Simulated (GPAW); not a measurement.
# Quasiparticle gap of AlP (F-43m) in GPAW, part 2 of 2

How does a plane-wave GW calculation on AlP (F-43m) run from the first input to the gap?

GPAW 26.7.0; PBE and many-body steps on it, plane waves. Known limits of the many-body steps: not at the basis limit; coarse k mesh.

So far. Step 3 (Bands along the symmetry lines): The gap is 1.567 eV, as in the run before at this level. Step 4 (Empty states on the mesh, 4×4×4 mesh, 138 bands): On this mesh the gap is 1.567 eV.

The database entry behind the starting cell differs from later determinations by our own check (0.1 to 0.3 % short, probably kX units), so it need not match the best structure at ambient conditions.

**5. Screening and self-energy, 4×4×4 mesh, 128 bands, screening to 125 eV**

Now the one-shot GW correction: screening in the RPA, then the self-energy of the levels asked for.

This step: G0W0 on PBE, plane waves, PAW.

The input, run.py:

```python
import json
import numpy as np
from gpaw.mpi import world
from gpaw.response.g0w0 import G0W0

gw = G0W0('full.gpw',
    filename='gw',
    kpts=[0, 5],
    bands=(2, 6),
    ecut=125,
    nbands=128,
    integrate_gamma='WS',
    ppa=True)
gw.calculate()
res = {mode: {k: v for k, v in r.items() if k != 'sigma_eskwn'}
       for mode, r in gw.all_results.items()}

if world.rank == 0:
    with open('result.json', 'w') as f:
        json.dump(res, f, default=lambda x: x.tolist())
```

Command:

```
$ mpirun -n 4 gpaw python run.py
```

Numbers of over 12 decimals in the logs are rounded to 6 here.

Output:

```text
Using integrator: PointIntegrator
FrequencyGridDescriptor(from 0.000+0.000j to 0.000+27.211j eV, 2 points)
Nonperiodic BCs:  [False False False]
Using integrator: PointIntegrator
FrequencyGridDescriptor(from 0.000+0.000j to 0.000+27.211j eV, 2 points)
Nonperiodic BCs:  [False False False]
  ___  _ _ _
 |   || | | |
 | | || | | |
 |__ ||_____|
 |___|

BZ k-points: Symmetries present (total): 24

  [... matrices ...]
64 k-points: 4 x 4 x 4 Monkhorst-Pack grid + [1/8,1/8,1/8]
8 k-points in the irreducible part of the Brillouin zone
       k-points in crystal coordinates                weights
   0:     0.00000000    0.00000000    0.00000000          1/64
   1:     0.25000000    0.25000000    0.00000000          6/64
   2:     0.25000000    0.25000000    0.25000000          8/64
   3:     0.50000000    0.25000000   -0.25000000          6/64
   4:     0.50000000    0.25000000    0.25000000         12/64
   5:     0.50000000    0.50000000    0.00000000          3/64
   6:     0.50000000    0.50000000    0.25000000         24/64
   7:     0.50000000    0.50000000    0.50000000          4/64

Distributing spins, k-points and bands (1 x 2 x 4) over 4 processes
Number of blocks: 1

Quasi particle states:
k-points (IBZ indices): [0, 5]
Band range: (2, 6)
  [... matrices ...]
Computational parameters:
Plane wave cut-off: 125 eV
Number of bands: 128
Coulomb cutoff: None
Broadening: 0.1 eV

fxc modes: GW
Kernel: RPA
Using Godby-Needs plasmon-pole approximation:
  Fitting energy: i*E0, E0 = 1.000 Hartree
Summing all q:

Calculating screened Coulomb potential
No Coulomb truncation
FrequencyGridDescriptor(from 0.000+0.000j to 0.000+27.211j eV, 2 points)
Removing empty qpoint cache files...

Calculating chi0 body with:
    Ground state adapter containing:
    Number of spins: 1
    Number of kpoints: 64
    Number of irreducible kpoints: 8
    Number of completely occupied states: 4
    Number of partially occupied states: 4
    Occupied states memory: 0.48828125 M / cpu

    Linear response parametrization:
    q_c: [0.0, 0.0, 0.0]
    Number of frequency points: 2
    Planewave cutoff: 125.0
    Number of bands: 128
    Number of planewaves: 137
    Broadening (eta): 1e-06
    comm.size: 4
    kncomm.size: 4
    blockcomm.size: 1

    Memory estimate of potentially large arrays:
        chi0_wGG: 0.572784 M / cpu
Integrating chi0 body.

Symmetries of q_c:
    Direct symmetries (Uq -> q): 24
    Indirect symmetries (TUq -> q): 24
In total 48 allowed symmetries.

  [... matrices ...]
8 groups of equivalent kpoints. 87.5% reduction.

Integral kind: response function
Integrating chi0 head and wings.

Symmetries of q_c:
    Direct symmetries (Uq -> q): 24
    Indirect symmetries (TUq -> q): 24
In total 48 allowed symmetries.

  [... matrices ...]
8 groups of equivalent kpoints. 87.5% reduction.

Integral kind: response function wings

Calculating chi0 body with:
    Ground state adapter containing:
    Number of spins: 1
    Number of kpoints: 64
    Number of irreducible kpoints: 8
    Number of completely occupied states: 4
    Number of partially occupied states: 4
    Occupied states memory: 0.48828125 M / cpu

    Linear response parametrization:
[... the further q-points ...]

Results:
f:      Occupation numbers
eps:     KS-eigenvalues [eV]
vxc:     KS vxc [eV]
exx:     Exact exchange [eV]
sigma:   Self-energies [eV]
dsigma:  Self-energy derivatives
Z:       Renormalization factors
qp:      QP-energies [eV]

k-point 0 (0): (0.000, 0.000, 0.000)                GW
band       f     eps     vxc     exx   sigma  dsigma       Z      qp
                                                                   GW
   2   1.000   4.297 -13.851 -15.979   1.272  -0.291   0.774   3.635
   3   1.000   4.297 -13.851 -15.979   1.272  -0.291   0.774   3.635
   4   0.000   7.640 -13.138  -8.504  -4.250  -0.269   0.788   7.943
   5   0.000   8.862 -11.168  -6.390  -4.311  -0.273   0.785   9.228

k-point 1 (5): (0.500, 0.500, 0.000)                GW
band       f     eps     vxc     exx   sigma  dsigma       Z      qp
                                                                   GW
   2   1.000   2.182 -12.730 -15.725   1.949  -0.309   0.764   1.383
   3   1.000   2.182 -12.730 -15.725   1.949  -0.309   0.764   1.383
   4   0.000   5.864  -9.102  -5.291  -3.717  -0.247   0.802   5.940
   5   0.000   6.763 -10.198  -6.098  -3.818  -0.254   0.797   6.989
```

It took 15 s on 4 MPI ranks of Arm Neoverse V2, shared host; peak memory 0.98 GiB.

Numbers from this step:

```
G0W0 gap on the points computed              : 2.305 eV
least direct G0W0 gap on the computed points : 4.308 eV
Z at the valence top                         : 0.7744
Z at the conduction bottom                   : 0.8016
starting gap on the mesh                     : 1.567 eV
k of the valence top                         : 0, 0, 0
k of the conduction bottom                   : 0.5, 0.5, 0
```

The gap on the mesh goes from 1.57 eV to 2.31 eV, a correction of +0.74 eV.

Limits: finite bands, cutoff and mesh; coarse k mesh. v1 is the top filled band, c1 the lowest empty one. Levels before and after the correction, in eV, zero at the valence-band top of each column:

```tsv
	conduction bottom	valence top
Kohn-Sham	1.57	0.00
G0W0	2.31	0.00
```

```tsv
	level	energy (eV)
Kohn-Sham	Γ v2-v1	0.000
Kohn-Sham	Γ c1	3.343
Kohn-Sham	Γ c2	4.565
Kohn-Sham	(0.5 0.5 0) v2-v1	-2.115
Kohn-Sham	(0.5 0.5 0) c1	1.567
Kohn-Sham	(0.5 0.5 0) c2	2.467
G0W0	Γ v2-v1	0.000
G0W0	Γ c1	4.308
G0W0	Γ c2	5.594
G0W0	(0.5 0.5 0) v2-v1	-2.252
G0W0	(0.5 0.5 0) c1	2.305
G0W0	(0.5 0.5 0) c2	3.355
```

**6. Where the time went**

Times are wall times on 4 MPI ranks of Arm Neoverse V2, shared host, good to a factor of about two.

```tsv
step	time	share	memory (GiB)
ground state	3.2 s	13 %	0.58
bands along the symmetry lines	3.4 s	14 %	0.6
empty states on the mesh	3.5 s	14 %	0.59
screening and self-energy	15 s	59 %	0.98
```

**7. Outcome**

```
PBE gap              : 1.57 eV, indirect
G0W0 gap on the mesh : 2.31 eV
GW settings          : 4×4×4 mesh, 128 bands, screening to 125 eV, Godby-Needs plasmon pole
known limits         : not at the basis limit; coarse k mesh
```

**Reading.** G0W0 moves the gap on the mesh from 1.57 eV to 2.31 eV (+0.74 eV), with Z of 0.77 and 0.80 at the edges. Only 2 of the mesh's irreducible points were corrected, so a valley elsewhere could overtake. The dearest step here is «screening and self-energy». Bands and cutoff are finite, so the gap is not at the basis limit. The miss can reach some tenths of an eV and take either sign; the mesh is an error of its own. These stock PAW sets were not made for GW. In the G0W0 run levels were corrected at 2 k points alone, so a gap called «on the mesh» is the least over those, and an edge elsewhere would be missed. The 4×4×4 mesh is coarse for this cell, which bears on the long-range parts of exchange and screening.

[Paths, hosts, dates, memory and timing lines, banners, echoed tables and standing remarks are left out of the program output.]

[Logs are printed without paths, hosts, clocks, repeated set-up lines and the standing remarks that a program may print on its own settings, such as how far it seeks lower states.]

[Runs of the session that timed out or met a known fault of the program may be left out.]

[Hosts, paths, dates, database ids (printed as entryN), source tags and the programs' standing remarks are cut or masked in the printed files.]
